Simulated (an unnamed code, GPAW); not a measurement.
# SnS2 (model structure): second-harmonic generation and kin

Wanted: χ(2) of SnS2 (model structure) below and across the gap. The cell was made here by substitution or stacking, whether or not such a phase is known. The cell is first relaxed with the unnamed code.

Calculated with GPAW 26.7.0; DFT, revPBE, plane-wave PAW (GPAW data sets), scalar-relativistic, independent-particle second-harmonic generation.

### Step 1. Set-up

The cell holds 3 atoms: 1 Sn and 2 S. Its edges and angles: a = 3.668 Å, b = 3.668 Å, c = 29.711 Å, α = 90.0°, β = 90.0°, γ = 90.0°. All Ge replaced by Sn in a single layer of GeS2. Vacuum lies along c. The height across the vacuum is the one that the program set for its solve, not the one typed.

### Step 2. Relaxation

Spectra hang on bond lengths, so the cell is first brought to its minimum.

This step: DFT, revPBE, plane-wave PAW, default files, scalar-relativistic, relaxation (unnamed code).

input.yaml

```yaml
crystal:
  lattice:
    - [3.66805766, 0.0, 0.0]
    - [0.0, 3.66805766, 0.0]
    - [0.0, 0.0, 18.80997154]
  atoms:
    - { symbol: Sn, position: [0.0, 0.5, 0.5] }
    - { symbol: S, position: [0.0, 0.0, 0.57856416] }
    - { symbol: S, position: [0.5, 0.5, 0.42143584] }
  periodic: [true, true, false]
kpoints:
  mp_grid: { grid: [6, 6, 1] }
scf:
  occupations: { method: fermi_dirac, width: 0.05 }
hamiltonian:
  xc: revpbe
output:
  forces: true
  stress: true
relax:
  f_tol: 0.02
  max_steps: 50
  cell: {}
```

Command:

```console
> dft run input.yaml --threads 1 --pin off --max-ram 4096MiB --backend cpu --events-out ev --progress --plain --runs-dir out
```

Numbers of over 12 decimals in the logs are rounded to 6 here.

Output:

```text
[...]
F+E_penalty+E_count = -7840.47099331 eV   max|allowed force component| = 1.958e-3 eV/Å   (the final SCF, on the basis selected at the relaxed cell)
  cell:  # Å, volume = 434.3981 Å³
    - [3.823703, 0.0, 0]
    - [0.0, 3.823703, 0.0]
    - [0, 0.0, 29.711158]
  atoms:
    - { symbol: Sn, position: [0, 0.500000, 0.316547] }
    - { symbol: S, position: [0, 0.0, 0.368245] }
    - { symbol: S, position: [0.500000, 0.500000, 0.264849] }
[key lines of the parts left out:]
SCF converged after 6 iterations
Free energy (F): -7840.470993 eV
Fermi energy:    -5.351309 eV
P = ½ c Tr σ = 0.0340 N/m
```

The job ended after 23 s (1 thread of Arm Neoverse V2, shared host; peak memory 0.47 GiB).

With the open boundary the program solves in a cell lengthened to 29.7 Å along the normal; volumes below are of that cell.

Relaxation path:

```tsv
step	energy less that of the first step (eV)	largest force component (eV/Å)	volume (Å³)
1	0.0000	1.4054	399.75
2	-0.2035	0.2273	415.92
3	-0.2282	0.0293	429.50
4	-0.2297	0.0033	434.40
5*	-0.2314	0.0020	434.40
```

Relaxation steps marked * repeat the geometry before them on a plane-wave basis chosen anew for their cell, so energy and pressure can jump there.

Forces are held to the 8 operations that the run works with; a distortion that breaks them can't arise in this run.

```tsv
cell as run	before	after	change
a (Å)	3.668	3.824	+4.2 %
b (Å)	3.668	3.824	+4.2 %
```

The atoms that moved most (Å, along periodic axes as changes of fractional coordinates times the final cell, across vacuum about the mean position):

```tsv
atom	dx	dy	dz	length
S2	0.000	0.000	0.058	0.058
S3	0.000	0.000	-0.058	0.058
```

Final coordinates:

```xyz
3
Lattice="3.8237 0.0000 0.0000 0.0000 3.8237 0.0000 0.0000 0.0000 29.7112" Properties=species:S:1:pos:R:3
Sn    0.0000    1.9119    9.4050
S     0.0000    0.0000   10.9410
S     1.9119    1.9119    7.8690
```

The relaxation ends with a largest force component of 0.0020 eV/Å.

### Step 3. Ground state

The self-consistent density comes first; it also tells whether there is a gap, which decides the occupations and the need for a Drude term.

This step: DFT, revPBE, plane-wave PAW (GPAW data sets), scalar-relativistic, ground state (GPAW 26.7.0).

The cell differs from the one that the last finished run ended in (c 29.711 → 18.810 Å).

gs.py

```python
from ase import Atoms
from ase.dft.bandgap import bandgap
from gpaw import GPAW, PW, FermiDirac

atoms = Atoms(['Sn', 'S', 'S'],
              cell=[[3.823703092000, 0.000000000000, 0.000000000000],
                    [0.000000000000, 3.823703092000, 0.000000000000],
                    [0.000000000000, 0.000000000000, 18.809971540000]],
              scaled_positions=[[0.000000000000, 0.500000000000, 0.500000000000],
                                [0.000000000000, 0.000000000000, 0.581659262600],
                                [0.500000000000, 0.500000000000, 0.418340737400]],
              pbc=[True, True, False])
atoms.calc = GPAW(mode=PW(500), xc='revPBE', kpts={'size': (6, 6, 1), 'gamma': True},
                  occupations=FermiDirac(0.05), maxiter=150, txt='gs.txt')
print('energy (eV)', atoms.get_potential_energy())
print('Fermi level (eV)', atoms.calc.get_fermi_level())
print('valence electrons', atoms.calc.get_number_of_electrons())
print('gap (eV)', bandgap(atoms.calc, output=None)[0])
print('direct gap (eV)', bandgap(atoms.calc, direct=True, output=None)[0])
atoms.calc.write('gs.gpw')
```

Command:

```console
> OMP_NUM_THREADS=1 python gs.py
```

Output:

```text
__  _  _
 | _ |_)|_||  |
 |__||  | ||/\| - 26.7.0

Versions:
  Python: 3.12.14
  ASE:    3.29.0
  Numpy:  2.5.5
  Scipy:  1.18.1
  Libxc:  7.0.0

Input parameters:
  mode=PW(ecut=500.0),
  kpts=MonkhorstPack(size=(6, 6, 1), gamma=True),
  maxiter=150,
  occupations=Occupations(name='fermi-dirac', width=0.05, fixmagmom=False),
  xc=XC(name='revPBE')

Diagonalizing LCAO Hamiltonian
Converting LCAO to pw mode
[...]
|         15 |         2.639 |     0.000 |
|         16 |         2.639 |     0.000 |

Gap: 1.434 eV
Transition (v -> c):
  (s=0, k=3, n=12, [0.00, 0.50, 0.00]) -> (s=0, k=0, n=13, [0.00, 0.00, 0.00])
Direct/indirect transitions are different
Direct gap: 1.688 eV
Transition at: (s=0, k=0, n=12, [0.00, 0.00, 0.00])
vacuum-level: 2.768  # V

--- standard output ---
energy (eV) -12.458144
Fermi level (eV) -2.585278
valence electrons 26.0
gap (eV) 1.433553
direct gap (eV) 1.688430
[key lines of the parts left out:]
Converged in 10 steps
Free energy:     -12.458144
dipole moment: (-25.023784, -12.288822, 0.000014)  # |e|*Ang
```

Numbers from this step:

| Property | Result |
| --- | --- |
| energy | -12.46 eV |
| Fermi energy | -2.585 eV |
| gap on the k-mesh | 1.434 eV |
| direct gap on the mesh | 1.688 eV |
| electrons | 26 |

There is a gap, 1.43 eV on this mesh (points off the mesh can give less).

### Step 4. Momentum matrix elements

First the matrix elements, on the mesh without point-group folding.

This step: DFT, revPBE, plane-wave PAW (GPAW data sets), scalar-relativistic, bands at fixed density, momentum matrix elements (GPAW 26.7.0).

nlo.py

```python
from ase.dft.bandgap import bandgap
from gpaw import GPAW, FermiDirac
from gpaw.nlopt.matrixel import make_nlodata

calc = GPAW('gs.gpw').fixed_density(kpts={'size': (14, 14, 1), 'gamma': True}, nbands=32, convergence={'bands': 26},
                                    occupations=FermiDirac(0.001), symmetry={'point_group': False, 'time_reversal': True}, txt='nlo.txt')
print('gap (eV)', bandgap(calc, output=None)[0])
print('direct gap (eV)', bandgap(calc, direct=True, output=None)[0])
print('top band over the Fermi level (eV)', min(calc.get_eigenvalues(kpt=k)[25] for k in range(len(calc.get_ibz_k_points()))) - calc.get_fermi_level())
calc.write('nlo.gpw', mode='all')
make_nlodata('nlo.gpw', ni=1, nf=26).write('mml.npz')
```

Command:

```console
> OMP_NUM_THREADS=1 python nlo.py
```

Output:

```text
Diagonalizing LCAO Hamiltonian
Converting LCAO to pw mode
convergence criteria:
- Maximum integral of absolute [eigenst]ate change: 4e-08 eV^2 / valence electron
maximum number of iterations: 150

SCF iterations
|iter     |      energy | eigst |  dens |
|iter:   1||             | +2.31 |       |
|iter:   2||             | +1.28 |       |
|iter:   3||             | +0.32 |       |
[...]
|iter:  11||             | -6.65 |       |
|iter:  12||             | -7.23 |       |
|iter:  13||             | -7.69c|       |
SCF steps: 13
  __  _  _
 | _ |_)|_||  |
[...]
Versions:
  Python: 3.12.14
  ASE:    3.29.0
  Numpy:  2.5.5
  Scipy:  1.18.1
  Libxc:  7.0.0

Input parameters:
  mode=PW(ecut=500.0),
  convergence={'bands': 26},
  gpts=array([20, 20, 98]),
  kpts=MonkhorstPack(size=(14, 14, 1), gamma=True),
  maxiter=150,
  nbands=32,
  occupations=Occupations(name='fermi-dirac', width=0.001, fixmagmom=False),
  parallel={},
  symmetry=Symmetry(point_group=False),
  xc=XC(name='revPBE')

--- standard output ---
gap (eV) 1.433553
direct gap (eV) 1.688430
top band over the Fermi level (eV) 8.966485
Calculating momentum matrix elements for spin channel 0.
```

### Step 5. Second-harmonic generation

The second-order response, which needs sums over three bands.

This step: DFT, revPBE, plane-wave PAW (GPAW data sets), scalar-relativistic, independent-particle second-harmonic generation (GPAW 26.7.0).

shg.py

```python
import numpy as np
from gpaw.mpi import world
from gpaw.nlopt.basic import NLOData
from gpaw.nlopt.shg import get_shg

nlodata = NLOData.load('mml.npz', comm=world)
w = np.linspace(0.05, 6, 121)
for pol in ['xxz', 'zxx']:
    x = get_shg(nlodata, freqs=w, eta=0.05, pol=pol, eshift=0, gauge='lg', out_name=f'shg_{pol}.npy')
    np.savetxt(f'shg_{pol}.txt', np.c_[w, x[1].real * 1e12, x[1].imag * 1e12], fmt='%.5g', header='eV, Re and Im chi(2) in pm/V')
```

Command:

```console
> OMP_NUM_THREADS=1 python shg.py
```

Output:

```text

--- standard output ---
Calculating SHG spectrum (in 1 cores).
Calculation in the lg gauge for element xxz.

Calculating SHG spectrum (in 1 cores).
Calculation in the lg gauge for element zxx.
```

Numbers from this step:

| Quantity | Value |
| --- | --- |
| largest chi(2) component at low energy | 38.66 nm pm/V |
| largest chi(2) at a resonance | 577.2 nm pm/V |

|χ(2)(−2ω;ω,ω)| against pump photon energy; values in nm pm/V:

```tsv
pump photon energy (eV)	xxz	zxx
0.2	39.5	37.7
0.4	42.5	38.4
0.6	49.0	38.8
0.8	64.9	34.7
1.0	75.3	82.0
1.2	51.3	163
1.4	83.1	278
1.6	141	299
1.8	293	175
2.0	449	195
2.2	523	207
2.4	204	78.9
2.6	231	126
2.8	303	203
3.0	215	240
3.2	269	246
3.4	213	247
3.6	206	372
3.8	80.1	241
4.0	102	532
4.2	43.7	168
4.4	116	156
4.6	153	53.0
4.8	254	88.7
5.0	136	78.4
5.2	38.8	47.9
5.4	146	28.0
5.6	140	70.5
5.8	71.9	40.4
6.0	47.2	28.2
```

### Step 6. Shift current

Without inversion, absorption moves charge within the cell, which gives a direct current under uniform light.

This step: DFT, revPBE, plane-wave PAW (GPAW data sets), scalar-relativistic, independent-particle shift current (GPAW 26.7.0).

shift.py

```python
import numpy as np
from gpaw.mpi import world
from gpaw.nlopt.basic import NLOData
from gpaw.nlopt.shift import get_shift

nlodata = NLOData.load('mml.npz', comm=world)
w = np.linspace(0.0, 8, 121)
for pol in ['xxz', 'zxx']:
    x = get_shift(nlodata, freqs=w, eta=0.1, pol=pol, eshift=0, Etol=0.01, out_name=f'shift_{pol}.npy')
    np.savetxt(f'shift_{pol}.txt', np.c_[w, x[1].real * 1e6], fmt='%.5g', header='eV, sigma in uA/V^2')
```

Command:

```console
> OMP_NUM_THREADS=1 python shift.py
```

Output:

```text

--- standard output ---
Calculating shift current (in 1 cores).
Calculation for element xxz.

Calculating shift current (in 1 cores).
Calculation for element zxx.
```

Numbers from this step:

| Quantity | Value |
| --- | --- |
| largest shift conductivity in size | 52.40 nm uA/V² |

The shift-current conductivity by photon energy; values in nm uA/V²:

```tsv
photon energy (eV)	xxz	zxx
0.0	0	0
0.2	-0.00722	0.00136
0.4	-0.0150	0.00263
0.6	-0.0241	0.00365
0.8	-0.0356	0.00406
1.0	-0.0514	0.00294
1.2	-0.0756	-0.00255
1.4	-0.119	-0.0237
1.6	-0.221	-0.138
1.8	-0.689	-0.605
2.0	-2.09	-0.172
2.2	-1.61	-0.146
2.4	-1.04	0.175
2.6	-0.962	0.433
2.8	-0.831	0.600
3.0	0.385	0.619
3.2	1.37	0.724
3.4	0.991	0.571
3.6	-3.51	1.38
3.8	-31.5	5.39
4.0	-36.7	7.23
4.2	-7.92	3.25
4.4	-3.54	5.00
4.6	1.89	2.23
4.8	11.5	5.31
5.0	14.2	5.29
5.2	7.67	3.86
5.4	4.36	0.625
5.6	-1.63	-0.463
5.8	-2.37	0.790
6.0	6.77	0.500
6.2	23.1	2.04
6.4	20.9	2.04
6.6	22.7	-1.55
6.8	12.6	-0.463
7.0	8.82	-1.70
7.2	23.2	-1.20
7.4	-2.83	-5.81
7.6	-0.163	-4.54
7.8	5.46	-3.67
8.0	8.79	-4.83
```

### Step 7. Scissors in SHG of 1 eV

The gap is opened by hand; the transitions move up and the static response falls.

This step: DFT, revPBE, plane-wave PAW (GPAW data sets), scalar-relativistic, independent-particle second-harmonic generation (GPAW 26.7.0).

shg.py

```python
import numpy as np
from gpaw.mpi import world
from gpaw.nlopt.basic import NLOData
from gpaw.nlopt.shg import get_shg

nlodata = NLOData.load('mml.npz', comm=world)
w = np.linspace(0.05, 6, 121)
for pol in ['xxz', 'zxx']:
    x = get_shg(nlodata, freqs=w, eta=0.2, pol=pol, eshift=1, gauge='lg', out_name=f'shg_{pol}.npy')
    np.savetxt(f'shg_{pol}.txt', np.c_[w, x[1].real * 1e12, x[1].imag * 1e12], fmt='%.5g', header='eV, Re and Im chi(2) in pm/V')
```

Command:

```console
> OMP_NUM_THREADS=1 python shg.py
```

Output:

```text

--- standard output ---
Calculating SHG spectrum (in 1 cores).
Calculation in the lg gauge for element xxz.

Calculating SHG spectrum (in 1 cores).
Calculation in the lg gauge for element zxx.
```

Read-outs, printed or worked out from the files:

```
largest chi(2) component at low energy : 26.25 nm pm/V
largest chi(2) at a resonance          : 145.0 nm pm/V
```

|χ(2)(−2ω;ω,ω)| against pump photon energy; values in nm pm/V:

```tsv
pump photon energy (eV)	xxz	zxx
0.2	20.9	26.4
0.4	21.7	27.0
0.6	23.2	27.9
0.8	25.5	29.3
1.0	29.2	31.2
1.2	34.9	33.8
1.4	41.2	41.2
1.6	42.3	64.9
1.8	45.4	95.0
2.0	57.1	121
2.2	81.9	120
2.4	129	103
2.6	142	92.4
2.8	115	75.1
3.0	107	31.9
3.2	116	14.4
3.4	118	98.8
3.6	122	121
3.8	123	108
4.0	100	113
4.2	62.8	124
4.4	32.4	129
4.6	22.4	123
4.8	17.7	96.5
5.0	26.3	52.6
5.2	41.5	25.1
5.4	62.1	8.58
5.6	74.6	11.6
5.8	75.8	14.4
6.0	74.3	16.6
```

The low-energy χ(2) xxz goes from 38.7 to 20.7 nm pm/V.

### Step 8. Outcome

```yaml
largest_chi_2_component_at_low_energy_second_harmonic_generation_xxz: 38.7 nm pm/V
largest_shift_conductivity_in_size_shift_current: 52.4 nm uA/V²
largest_chi_2_component_at_low_energy_scissors_in_shg_of_1_ev_zxx: 26.3 nm pm/V
```

**Reading.** χ(2) at low energy, read on the largest component that both runs hold, moves in “scissors in SHG of 1 eV” (-46 %). The largest component at low energy is 38.7 nm pm/V; the highest resonance of the components run reaches 577 nm pm/V on the program's fine grid, a height that hangs on mesh and broadening. Heights and fine structure depend on the k-mesh and the broadening typed. These are independent-particle sums without local fields or excitons; the scissors shift is typed, and χ(2) falls as the gap grows. The scripts print values over the cell's volume; the tables give them times the cell height, 1.88 nm.

[Machine, clock and banner lines and Python warnings are left out of the logs.]

[Logs are printed without paths, hosts, clocks, repeated set-up lines and the standing remarks that a program may print on its own settings, such as how far it seeks lower states.]

[Hosts, paths, dates, database ids (printed as entryN), source tags and the programs' standing remarks are cut or masked in the printed files.]
